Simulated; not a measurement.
# Monolayer H-MoSe2, strain -1 %: surface electronic structure, part 2 of 2

Wanted: the bands by layer, the work function or ionisation potential, and valence spectra of monolayer H-MoSe2, strain -1 %.

DFT, PBEsol, plane-wave PAW, scalar-relativistic; PAW set soft_1.

So far, gap on the k-mesh (eV): step 2 (relaxation) 1.61.

### Step 3. Bands by layer (continued)

Peaks of A(k,E) at the labelled points: for each region the eleven nearest the zero at most, each over 6 % of that point's highest, and the highest may be left out; weight and spread sum the levels within three half widths or 0.3 eV, so near peaks share levels. Peaks of the spectral function, the first 40 of 77 rows:

| point | weight on | E (eV) | A (1/eV) | weight near the peak | rms spread of levels (eV) |
| --- | --- | --- | --- | --- | --- |
| K | total | -5.22 | 2.334 | 1 | 0 |
| K | total | -4.68 | 2.475 | 1 | 0 |
| K | total | -4.12 | 2.456 | 1 | 0 |
| K | total | -3.42 | 2.579 | 2 | 0.192 |
| K | total | -3.06 | 2.548 | 2 | 0.192 |
| K | total | -2.18 | 2.257 | 1 | 0 |
| K | total | 0 | 2.18 | 1 | 0 |
| K | total | 1.62 | 2.219 | 1 | 0 |
| K | total | 2.58 | 2.299 | 1 | 0 |
| K | total | 3.24 | 2.272 | 1 | 0 |
| K | top | -5.22 | 0.578 | 0.242 | 0 |
| K | top | -4.68 | 0.769 | 0.318 | 0 |
| K | top | -4.12 | 0.698 | 0.284 | 0 |
| K | top | -3.42 | 0.648 | 0.621 | 0.185 |
| K | top | -3.06 | 0.932 | 0.621 | 0.185 |
| K | top | -2.18 | 0.587 | 0.258 | 0 |
| K | top | 0 | 0.203 | 0.09 | 0 |
| K | top | 1.62 | 0.106 | 0.041 | 0 |
| K | top | 2.58 | 0.514 | 0.234 | 0 |
| K | top | 3.24 | 0.263 | 0.11 | 0 |
| K | middle | -5.24 | 0.408 | 0.18 | 0 |
| K | middle | -4.68 | 0.213 | 0.068 | 0 |
| K | middle | -4.12 | 0.439 | 0.178 | 0 |
| K | middle | -3.44 | 0.851 | 0.416 | 0.107 |
| K | middle | -2.18 | 0.51 | 0.227 | 0 |
| K | middle | 0 | 1.524 | 0.707 | 0 |
| K | middle | 1.62 | 1.358 | 0.62 | 0 |
| K | middle | 2.58 | 0.9 | 0.374 | 0 |
| K | middle | 3.24 | 1.407 | 0.635 | 0 |
| Γ | total | -5.58 | 2.135 | 1 | 0 |
| Γ | total | -2.12 | 5.236 | 3 | 0.088 |
| Γ | total | -1.1 | 4.488 | 2 | 0 |
| Γ | total | -0.36 | 2.355 | 1 | 0 |
| Γ | total | 3.04 | 5.403 | 4 | 0.131 |
| Γ | total | 3.26 | 5.408 | 4 | 0.131 |
| Γ | top | -5.58 | 0.436 | 0.204 | 0 |
| Γ | top | -1.98 | 0.854 | 0.497 | 0.09 |
| Γ | top | -1.1 | 0.65 | 0.284 | 0 |
| Γ | top | -0.36 | 0.41 | 0.176 | 0 |
| Γ | top | 3.04 | 1.533 | 1.182 | 0.131 |

The DOS has structure finer than the step of the table below, so its rows give means over 0.5 eV, whole bins alone (the curve runs from -16.2 to 6.12 eV). Peaks (eV: height): total -12.48: 4.52, -3.78: 5.32, 1.92: 4.17, 2.42: 5.45; Se 4p -4.88: 2.64, -3.78: 3.23, -3.18: 2.75, -1.38: 2.53; Mo 4d -0.68: 1.86, 1.92: 2.75, 2.42: 3.38, 4.12: 1.70; Se 4s -12.48: 3.83; Mo 5s -14.08: 0.219, -13.78: 0.203, -3.78: 0.240, 5.82: 0.412.

* holds the states left over by the projection beside any projected weight of its own. The DOS by E, zero at the valence-band maximum; means over each step; values in states/eV/cell:

| E (eV) | total | Se 4p | Mo 4d | Se 4s | Mo 5s | Mo 5p* | Se 3d |
| --- | --- | --- | --- | --- | --- | --- | --- |
| -15.0 | 2.0e-5 | 0 | 0 | 1.2e-5 | 8.0e-6 | 0 | 0 |
| -14.5 | 0.160 | 0.00218 | 7.8e-4 | 0.0969 | 0.0602 | 2.1e-4 | 4.3e-6 |
| -14.0 | 0.539 | 0.0151 | 0.00560 | 0.345 | 0.171 | 0.00240 | 1.4e-5 |
| -13.5 | 0.883 | 0.0324 | 0.0200 | 0.671 | 0.150 | 0.00798 | 3.9e-5 |
| -13.0 | 1.99 | 0.0763 | 0.119 | 1.66 | 0.115 | 0.0201 | 1.5e-4 |
| -12.5 | 3.66 | 0.0783 | 0.403 | 3.08 | 0.0638 | 0.0250 | 3.4e-4 |
| -12.0 | 0.772 | 0.00703 | 0.108 | 0.652 | 0.00205 | 0.00307 | 5.2e-5 |
| -11.5 | 0 | 0 | 0 | 0 | 0 | 0 | 0 |
| -11.0 | 0 | 0 | 0 | 0 | 0 | 0 | 0 |
| -10.5 | 0 | 0 | 0 | 0 | 0 | 0 | 0 |
| -10.0 | 0 | 0 | 0 | 0 | 0 | 0 | 0 |
| -9.5 | 0 | 0 | 0 | 0 | 0 | 0 | 0 |
| -9.0 | 0 | 0 | 0 | 0 | 0 | 0 | 0 |
| -8.5 | 0 | 0 | 0 | 0 | 0 | 0 | 0 |
| -8.0 | 0 | 0 | 0 | 0 | 0 | 0 | 0 |
| -7.5 | 0 | 0 | 0 | 0 | 0 | 0 | 0 |
| -7.0 | 0 | 0 | 0 | 0 | 0 | 0 | 0 |
| -6.5 | 1.2e-5 | 8.6e-6 | 0 | 0 | 1.1e-6 | 0 | 0 |
| -6.0 | 0.214 | 0.149 | 0.0377 | 0.00502 | 0.0191 | 0.00315 | 2.6e-5 |
| -5.5 | 1.42 | 0.922 | 0.335 | 0.0401 | 0.103 | 0.0210 | 4.1e-4 |
| -5.0 | 3.43 | 2.18 | 1.03 | 0.0678 | 0.102 | 0.0513 | 0.00126 |
| -4.5 | 1.12 | 0.752 | 0.324 | 0.0234 | 0.00847 | 0.0164 | 3.3e-4 |
| -4.0 | 2.60 | 1.59 | 0.698 | 0.160 | 0.0968 | 0.0495 | 8.6e-4 |
| -3.5 | 2.30 | 1.41 | 0.635 | 0.129 | 0.0870 | 0.0391 | 7.3e-4 |
| -3.0 | 3.18 | 1.94 | 1.13 | 0.0517 | 0.0170 | 0.0443 | 0.00120 |
| -2.5 | 1.78 | 0.987 | 0.739 | 0.0200 | 0.0114 | 0.0266 | 8.0e-4 |
| -2.0 | 2.91 | 1.81 | 0.971 | 0.0830 | 0.00566 | 0.0405 | 9.1e-4 |
| -1.5 | 3.26 | 2.05 | 1.06 | 0.0564 | 0.0185 | 0.0696 | 0.00106 |
| -1.0 | 2.49 | 1.42 | 0.964 | 0.0258 | 0.0178 | 0.0548 | 9.0e-4 |
| -0.5 | 2.78 | 1.04 | 1.65 | 0.0253 | 0.0213 | 0.0510 | 9.5e-4 |
| 0.0 | 0.496 | 0.124 | 0.358 | 7.2e-4 | 0.00484 | 0.00776 | 9.9e-5 |
| 0.5 | 4.5e-4 | 8.0e-5 | 3.7e-4 | 0 | 0 | 5.3e-6 | 5.5e-8 |
| 1.0 | 5.2e-5 | 1.5e-5 | 3.3e-5 | 0 | 1.5e-6 | 0 | 1.9e-8 |
| 1.5 | 0.780 | 0.266 | 0.469 | 0.00841 | 0.0115 | 0.0250 | 3.3e-4 |
| 2.0 | 3.59 | 1.06 | 2.37 | 0.0359 | 0.0373 | 0.0919 | 0.00118 |
| 2.5 | 4.51 | 1.47 | 2.71 | 0.117 | 0.0617 | 0.153 | 0.00184 |
| 3.0 | 2.48 | 1.10 | 1.19 | 0.0643 | 0.00843 | 0.116 | 0.00119 |
| 3.5 | 1.30 | 0.635 | 0.557 | 0.0430 | 2.7e-5 | 0.0681 | 5.7e-4 |
| 4.0 | 2.56 | 1.27 | 1.12 | 0.0743 | 0 | 0.0967 | 0.00107 |
| 4.5 | 0.782 | 0.319 | 0.372 | 0.0513 | 0.00228 | 0.0372 | 1.6e-4 |
| 5.0 | 0.380 | 0.0139 | 0.0122 | 0.0119 | 0.0232 | 0.319 | 1.1e-5 |
| 5.5 | 1.04 | 0.0254 | 0.0203 | 0.0116 | 0.120 | 0.863 | 4.9e-5 |

This run's widths, added to any smearing of the DOS itself: Gaussian 0.6 eV, Lorentzian 0.1 eV plus 0.05 an eV of depth. The intensity by binding energy, zero at the valence-band maximum; values in % of the maximum within 13 eV:

| binding energy (eV) | 21.2 eV | 40.8 eV | 1486.7 eV | 5414.7 eV |
| --- | --- | --- | --- | --- |
| -1 | 1.92 | 1.82 | 1.97 | 0.958 |
| 0 | 34.2 | 36.6 | 29.4 | 10.8 |
| 1 | 90.2 | 82.4 | 88.9 | 39.8 |
| 2 | 88.2 | 75.9 | 92.1 | 44.6 |
| 3 | 82.9 | 71.8 | 86.2 | 41.5 |
| 4 | 63.3 | 51.5 | 72.8 | 39.9 |
| 5 | 68.0 | 55.4 | 74.3 | 37.9 |
| 6 | 14.1 | 10.9 | 16.6 | 9.23 |
| 7 | 2.26 | 1.95 | 3.14 | 2.06 |
| 8 | 1.04 | 1.05 | 2.09 | 1.71 |
| 9 | 0.629 | 0.846 | 2.23 | 2.17 |
| 10 | 0.427 | 0.997 | 3.43 | 3.73 |
| 11 | 0.311 | 2.12 | 8.61 | 9.87 |
| 12 | - | 12.4 | 52.1 | 60.6 |
| 13 | - | 13.7 | 70.1 | 83.2 |
| 14 | - | 3.71 | 23.7 | 28.8 |
| 15 | - | 1.09 | 6.29 | 7.55 |
| 16 | - | 0.503 | 2.44 | 2.86 |

Maxima picked by a test of local sharpness, so broad peaks and shoulders can be missing; peaks within 0.45 eV of a curve's cut are left out. Valence peaks, by row:

| photon energy (eV) | binding energy (eV) | height (% of the maximum within 13 eV) | main shell | its share (%) |
| --- | --- | --- | --- | --- |
| 21.2 | 4.953 | 68.56 | Mo 4d | 51.57 |
| 21.2 | 3.003 | 83.06 | Mo 4d | 57.46 |
| 21.2 | 1.703 | 95.37 | Mo 4d | 55.83 |
| 21.2 | 0.7032 | 100 | Mo 4d | 71.58 |
| 40.8 | 12.5 | 18.9 | Mo 4d | 64.38 |
| 40.8 | 4.953 | 55.89 | Mo 4d | 78.78 |
| 40.8 | 2.953 | 72.24 | Mo 4d | 82.97 |
| 40.8 | 1.703 | 81.22 | Mo 4d | 81.59 |
| 40.8 | 0.6532 | 100 | Mo 4d | 90.38 |
| 1487 | 12.55 | 85.23 | Se 4s | 89.28 |
| 1487 | 4.953 | 74.82 | Se 4p | 61.33 |
| 1487 | 3.653 | 85.08 | Se 4p | 58.43 |
| 1487 | 3.103 | 87.01 | Se 4p | 57.53 |
| 1487 | 1.703 | 100 | Se 4p | 58.21 |
| 1487 | 0.7532 | 92.58 | Mo 4d | 53.7 |
| 5415 | 12.6 | 100 | Se 4s | 96.52 |
| 5415 | 4.953 | 38.13 | Se 4p | 72.45 |
| 5415 | 3.703 | 46.47 | Se 4p | 64.21 |
| 5415 | 1.703 | 48.54 | Se 4p | 72.21 |

From the valence-band maximum. Table of planar mean, electrostatic potential by z:

z (Å), planar mean, electrostatic potential (eV) and a bar from the least value:
```
      0.0        5.3 ##############################
      0.5        5.3 ##############################
      1.0        5.3 ##############################
      1.5        5.3 ##############################
      2.0        5.3 ##############################
      2.5        5.3 ##############################
      3.0        5.3 ##############################
      3.5        5.3 ##############################
      4.0        5.3 ##############################
      4.5        5.3 ##############################
      5.0        5.3 ##############################
      5.5        5.2 ##############################
      6.0        4.6 #############################
      6.5        1.9 #########################
      7.0       -3.1 ##################
      7.5       -3.2 ##################
      8.0       -5.0 ################
      8.5       -8.6 ###########
      9.0      -16.2 
      9.5      -12.7 #####
     10.0       -5.6 ###############
     10.5       -4.0 #################
     11.0       -3.2 ##################
     11.5       -0.8 #####################
     12.0        3.9 ############################
     12.5        5.0 ##############################
     13.0        5.3 ##############################
     13.5        5.3 ##############################
     14.0        5.3 ##############################
     14.5        5.3 ##############################
     15.0        5.3 ##############################
     15.5        5.3 ##############################
     16.0        5.3 ##############################
     16.5        5.3 ##############################
     17.0        5.3 ##############################
     17.5        5.3 ##############################
     18.0        5.3 ##############################
```

Shapes are the site's partial DOS without matrix elements, which overweights lines from ligand s bands. Intensity against emission energy less the core level's binding energy, zero at the valence-band maximum; read off at these points; values in % of the unpolarised maximum:

| emission energy less the core level's binding energy (eV) | Se K-beta valence | Se K-beta valence, E along x | Se K-beta valence, E along y | Se K-beta valence, E along z | Se L3-N1 | Mo L-beta2 |
| --- | --- | --- | --- | --- | --- | --- |
| -16.0 | 2.19 | 2.21 | 2.21 | 2.15 | 8.64 | 2.43 |
| -15.0 | 2.85 | 2.91 | 2.91 | 2.73 | 18.6 | 3.69 |
| -14.0 | 3.86 | 4.00 | 4.00 | 3.57 | 45.9 | 6.48 |
| -13.0 | 4.91 | 5.12 | 5.12 | 4.50 | 92.3 | 11.4 |
| -12.0 | 5.32 | 5.46 | 5.46 | 5.05 | 75.1 | 11.8 |
| -11.0 | 5.78 | 5.86 | 5.86 | 5.60 | 26.1 | 7.67 |
| -10.0 | 7.11 | 7.22 | 7.22 | 6.90 | 11.2 | 6.28 |
| -9.0 | 9.73 | 9.94 | 9.94 | 9.31 | 6.21 | 6.96 |
| -8.0 | 14.7 | 15.2 | 15.2 | 13.7 | 4.12 | 9.51 |
| -7.0 | 25.1 | 26.5 | 26.5 | 22.5 | 3.29 | 15.8 |
| -6.0 | 47.0 | 50.0 | 50.0 | 41.1 | 3.87 | 31.9 |
| -5.0 | 75.0 | 77.0 | 77.0 | 70.9 | 5.93 | 57.0 |
| -4.0 | 91.8 | 87.5 | 87.5 | 100 | 9.03 | 73.0 |
| -3.0 | 99.5 | 93.6 | 93.6 | 111 | 6.98 | 89.3 |
| -2.9 | 99.7 | 93.7 | 93.7 | 112 | 6.61 | 90.5 |
| -2.5 | 100.0 | 93.0 | 93.0 | 114 | 5.78 | 94.3 |
| -2.0 | 99.1 | 90.4 | 90.4 | 116 | 5.82 | 98.0 |
| -1.0 | 83.1 | 75.1 | 75.1 | 98.9 | 3.94 | 98.9 |
| 0.0 | 49.8 | 46.0 | 46.0 | 57.3 | 1.83 | 66.6 |
| 1.0 | 25.5 | 23.7 | 23.7 | 29.0 | 0.946 | 27.8 |

Sums over each group's atoms; left-over states aren't shared out by site. Site centres, by row:

| group | element | shell | occupied states | centre of occupied part (eV) | centre up to the window's top (eV) |
| --- | --- | --- | --- | --- | --- |
| layer 1 | Se | 4s | 1.798 | -11.87 | -10.98 |
| layer 1 | Se | 4p | 4.149 | -3.081 | -1.419 |
| layer 1 | Se | 3d | 0.002531 | -3.372 | -0.9195 |
| layer 2 | Mo | 5s | 0.5376 | -9 | -4.524 |
| layer 2 | Mo | 4d | 5.292 | -3.064 | -0.4217 |
| layer 3 | Se | 4s | 1.798 | -11.87 | -10.98 |
| layer 3 | Se | 4p | 4.149 | -3.081 | -1.419 |
| layer 3 | Se | 3d | 0.002531 | -3.372 | -0.9195 |

The broadened DOS, unweighted empty DOS by E, zero at the valence-band maximum; read off at these points:

| E (eV) | broadened DOS, unweighted empty DOS (states/eV/cell) |
| --- | --- |
| -0.93 | 0 |
| -0.63 | 0 |
| -0.33 | 0 |
| -0.03 | 0 |
| 0.27 | 0 |
| 0.57 | 1.4e-4 |
| 0.97 | 0.0227 |
| 1.27 | 0.297 |
| 1.57 | 1.43 |
| 1.87 | 3.00 |
| 2.17 | 3.91 |
| 2.37 | 4.16 |
| 2.47 | 4.13 |
| 2.77 | 3.35 |
| 3.07 | 2.30 |
| 3.37 | 1.63 |
| 3.67 | 1.68 |
| 4.07 | 2.21 |
| 4.37 | 1.47 |
| 4.67 | 0.599 |
| 4.97 | 0.448 |
| 5.27 | 0.729 |
| 5.57 | 1.15 |

Recipe: projected DOS times atomic cross section and asymmetry factor (linear light, 54.7° from the polarisation), occupied states only, Fermi edge at 300 K, a Lorentzian width of 0.1 eV growing by 0.05 eV per eV of binding energy, and a resolution of 0.6 eV. Each atom is damped by exp[−depth/(λ cos θ)], θ = 60° from the normal, λ from the universal curve. Curves are cut 10 eV under the photon energy, above any shell that the free atom's threshold puts out of reach, or at the lower edge of the window: 11.2 eV at 21.2 eV, 16.2 eV at 40.8 eV, 16.2 eV at 1486.7 eV and 16.2 eV at 5414.7 eV. A star in tables and legends marks shells that hold the states left over by the projection (0.9 % of the filled ones), a stand-in for orbitals that the files don't project on. Matrix elements of the solid and inelastic losses aren't modelled, nor non-dipole terms, which matter above 3 keV.

How the area divides among the shells (%):

| shell | 21.2 eV | 40.8 eV | 1486.7 eV | 5414.7 eV |
| --- | --- | --- | --- | --- |
| Se 4s | 0.0 | 3.4 | 27.3 | 51.3 |
| Se 4p | 41.4 | 15.3 | 40.6 | 36.2 |
| Mo 5s | 0.0 | 0.1 | 0.8 | 1.7 |
| Mo 4d | 58.5 | 81.2 | 31.0 | 10.6 |

Regions along c: top from 10.4 to 14.8 Å, middle from 8.5 to 9.7 Å.

States with weight above 0.08 nearest the zero at K of the zone, within the window kept, -5.9 to 4.2 eV (levels that the program groups as degenerate share a row):

| E (eV) | weight, total | weight, top | weight, middle |
| --- | --- | --- | --- |
| -5.24 | 1.00 | 0.24 | 0.18 |
| -4.68 | 1.00 | 0.32 | 0.07 |
| -4.13 | 1.00 | 0.28 | 0.18 |
| -3.44 | 1.00 | 0.23 | 0.38 |
| -3.05 | 1.00 | 0.39 | 0.04 |
| -2.18 | 1.00 | 0.26 | 0.23 |
| 0.00 | 1.00 | 0.09 | 0.71 |
| 1.61 | 1.00 | 0.04 | 0.62 |
| 2.57 | 1.00 | 0.23 | 0.37 |
| 3.25 | 1.00 | 0.11 | 0.64 |

States with weight above 0.08 nearest the zero at Γ of the zone, within the window kept, -5.9 to 4.2 eV (levels that the program groups as degenerate share a row):

| E (eV) | weight, total | weight, top | weight, middle |
| --- | --- | --- | --- |
| -5.59 | 1.00 | 0.20 | 0.41 |
| -2.15 | 2.00 | 0.18 | 1.21 |
| -1.96 | 1.00 | 0.32 | 0.08 |
| -1.11 | 2.00 | 0.28 | 0.72 |
| -0.37 | 1.00 | 0.18 | 0.33 |
| 3.02 | 2.00 | 0.55 | 0.45 |
| 3.28 | 2.00 | 0.63 | 0.54 |

States with weight above 0.08 nearest the zero at M of the zone, within the window kept, -5.9 to 4.2 eV (levels that the program groups as degenerate share a row):

| E (eV) | weight, total | weight, top | weight, middle |
| --- | --- | --- | --- |
| -4.96 | 1.00 | 0.34 | 0.09 |
| -3.93 | 1.00 | 0.20 | 0.42 |
| -2.81 | 1.00 | 0.19 | 0.27 |
| -1.97 | 1.00 | 0.29 | 0.17 |
| -0.75 | 1.00 | 0.15 | 0.43 |
| -0.57 | 1.00 | 0.32 | 0.12 |
| 2.05 | 1.00 | 0.04 | 0.83 |
| 2.44 | 1.00 | 0.09 | 0.60 |
| 3.64 | 1.00 | 0.19 | 0.32 |
| 4.21 | 1.00 | 0.26 | 0.34 |

The largest force component on a free atom is 0.061 eV/Å. The relaxation held a dispersion term that this run leaves out, so the two needn't agree; the term doesn't enter the levels.

### Step 4. Outcome

```
ionisation potential          : 5.35 eV
electron affinity (Kohn–Sham) : 3.74 eV
```

In words: The valence top of monolayer H-MoSe2, strain -1 % lies 5.35 eV below the vacuum and the lowest empty level 3.74 eV. The gap on the path is direct at K. At 21.2 eV the valence spectrum has its highest listed peaks within 10.8 eV at 0.7 eV (Mo 4d), 1.7 eV (Mo 4d), 3.0 eV (Mo 4d) and 5.0 eV (Mo 4d). At 1486.7 eV the valence spectrum has its highest listed peaks within 13 eV at 0.8 eV (Mo 4d), 1.7 eV (Se 4p), 3.1 eV (Se 4p), 3.7 eV (Se 4p) and 12.6 eV (Se 4s). The shell named is the one with most of the intensity, cross sections included, not always the one with most states there. In the main run, from 1486.7 eV towards hard X-rays the Se 4s share grows by 24 points, as its cross section falls more slowly with photon energy than those of the shells it gains on. The strain counts from the parent's lattice, not from this functional's own. The affinity uses the Kohn–Sham gap, which is too small, so the true affinity is lower and the true ionisation potential usually higher.

What the underlying runs cost (MoSe2, 3 atoms, cutoff 420 eV), all on 4 threads of Arm Neoverse V1, shared host:

| run | level | k-mesh | wall time |
| --- | --- | --- | --- |
| relaxation of atoms | PBEsol+D3(BJ) | 6×6×1 | 3.5 s |
| SCF, states at listed k-points and DOS | PBEsol | 12×12×1 | 8.4 s |

[Logs are printed without paths, hosts, clocks, repeated set-up lines and the standing remarks that a program may print on its own settings, such as how far it seeks lower states.]

[Hosts, paths, dates, database ids (printed as entryN), source tags and the programs' standing remarks are cut or masked in the printed files.]

[Maps of the electrostatic potential energy from the program leave out the sawtooth potential of an applied field or a dipole correction, so their vacuum need not be flat; work functions include it.]
